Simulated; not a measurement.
# InP (F-43m): mode 4 T2 against volume, fitted and tested on a withheld row

The database entry behind the starting cell differs from later determinations by our own check (0.1 to 0.3 % short, probably kX units), so it need not match the best structure at ambient conditions.

System: InP (F-43m), 1 P and 1 In in the cell. From the study “Phonons of InP (F-43m) against volume”.

Method: DFT r2SCAN, scalar-relativistic, plane waves, PAW; PAW set soft_1. Settings shared by all rows: cutoff 500 eV. With the field response the log warns that the k mesh is coarse for the force constants too, so the frequencies are to be taken as unconverged. These are harmonic frequencies at zero temperature: anharmonic shifts, linewidths and thermal expansion are left out. The PAW files were made for PBE; the program adapts parts of them to the functional of the run, but their partial waves stay those of PBE, an approximation that was not tested in this session. Only the zone centre was solved, so an instability at another wavevector cannot show here.

Without the LO-TO term; each mode is tracked from rest by its pattern, and modes that stay within 0.3 cm⁻¹ of each other stand once; shape and atoms are relaxed in each cell where symmetry leaves them free.

Results; the value marked ? is withheld:

| volume (Å³/atom) | mode 4 T2 (cm⁻¹) |
| --- | --- |
| 23.191 | 339.24 |
| 23.707 | 329.84 |
| 24.222 | 320.84 |
| 24.738 | 312.20 |
| 25.253 | ? |
| 25.511 | 299.89 |
| 25.768 | 295.94 |
| 26.284 | 288.28 |
| 26.799 | 280.91 |
| 27.314 | 273.81 |

In doubt: the program warns that the response may not be converged on this k-mesh (in some of the runs), which bears on the force constants and all frequencies.

**Question.** Choose a law, fit it, and give the withheld mode 4 T2 (volume = 25.253 Å³/atom).

**Law.** A mode obeys ln ω = const − γ ln V where its Grüneisen parameter γ is constant; over this range γ drifts, so a cubic in u = ln(V/25.511) is fitted. In symbols, ln ω = c0 + c1 u + c2 u² + c3 u³, with mode 4 T2 in cm⁻¹.

**Fit.** Least squares on 9 rows gives c0 = 5.7034, c1 = -1.3147, c2 = -0.24456 and c3 = -0.2278.

| volume (Å³/atom) | ln ω | computed | fit | computed − fit |
| --- | --- | --- | --- | --- |
| 23.191 | 5.8267 | 339.24 | 339.246 | -0.006 |
| 23.707 | 5.7986 | 329.84 | 329.835 | 0.005 |
| 24.222 | 5.7709 | 320.84 | 320.839 | 0.001 |
| 24.738 | 5.7436 | 312.20 | 312.195 | 0.005 |
| 25.511 | 5.7034 | 299.89 | 299.885 | 0.005 |
| 25.768 | 5.6902 | 295.94 | 295.952 | -0.012 |
| 26.284 | 5.6639 | 288.28 | 288.280 | 0.000 |
| 26.799 | 5.6380 | 280.91 | 280.907 | 0.003 |
| 27.314 | 5.6124 | 273.81 | 273.802 | 0.008 |

At u = 0 the slope gives γ = −c1 = 1.31, and γ changes by −2 c2 = 0.489 per unit of ln V.

**Prediction.** At volume = 25.253 Å³/atom, the fit gives ln ω = 5.7167, so the law predicts 303.912 cm⁻¹. The computed value is 303.91 cm⁻¹, within one unit of its last digit of the prediction. The row lies between fitted rows, so this is an interpolation.

Measured cost of this study's runs, whether or not they are used above (r2SCAN, InP, 2 atoms, cutoff 500 eV), all on 4 threads of Intel Xeon 6975P-C (Granite Rapids), shared host:

| run | k-mesh | runs | wall time |
| --- | --- | --- | --- |
| cell relaxation | 8×8×8 | 1 | 6.4 s |
| cell relaxation | 12×12×12 | 1 | 4.2 s |
| DFPT phonons | 12×12×12 | 10 | 58 to 71 s each |
| SCF | 12×12×12 | 9 | 1.6 to 2.2 s each |

[Hosts, paths, dates, database ids (printed as entryN), source tags and the programs' standing remarks are cut or masked in the printed files.]
